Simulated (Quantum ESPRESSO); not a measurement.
# Calculated records

```
KNiF3: energy against a fixed spin moment
1.0
     4.00000    0.00000    0.00000
     0.00000    4.00000    0.00000
     0.00000    0.00000    4.00000
K Ni F
1 1 3
Direct
  0.00000 0.00000 0.00000
  0.50000 0.50000 0.50000
  0.50000 0.50000 0.00000
  0.00000 0.50000 0.50000
  0.50000 0.00000 0.50000
# method: PBE; plane waves with GBRV 1.5 PBE potentials, no spin-orbit coupling (and 1 further level or step)
# program: Quantum ESPRESSO 7.5
# settings of one run: GBRV 1.5 PBE, cutoff 544.23 eV, 6×6×6 k-mesh, 34 bands, fermi-dirac occupations, smearing width 0.1 eV, collinear spin, SCF threshold 1.00e-8, starting moments 0 2 0 0 0 μB
# cost: 10 runs, 5 min in all on 2 MPI ranks of Arm Neoverse V1, shared host (the runs of this entry)
# notes: The database entry behind the starting cell differs from later determinations by our own check (about 0.35 % short). The run is spin-polarised, with a total moment of 1.98 μB a cell (absolute 2.02). The cell holds one seeded atom, so opposed orders, which may lie lower, cannot form in it. No Hubbard term acts here. In such compounds local and semilocal functionals without one often delocalise the d electrons, and can shrink or lose moments and miss the size, sign and order of the couplings. The smearing term is large for its width, so states at the Fermi level are partly filled: at this level the cell is a metal or has a gap of a few widths at most.
# moment of the free run: 1.98 μB a cell
# energy at zero total moment: 262 meV a cell over the lowest
```

[Logs and program files are shortened in this print: banners, set-up blocks, solver, clock and traceback lines can be left out without a mark of their own.]

[Logs are printed without paths, hosts, clocks, repeated set-up lines and the standing remarks that a program may print on its own settings, such as how far it seeks lower states.]

[Hosts, paths, dates, database ids (printed as entryN), source tags and the programs' standing remarks are cut or masked in the printed files.]

[Where a cell is said to come from a database of computed structures, the database is the Materials Project.]
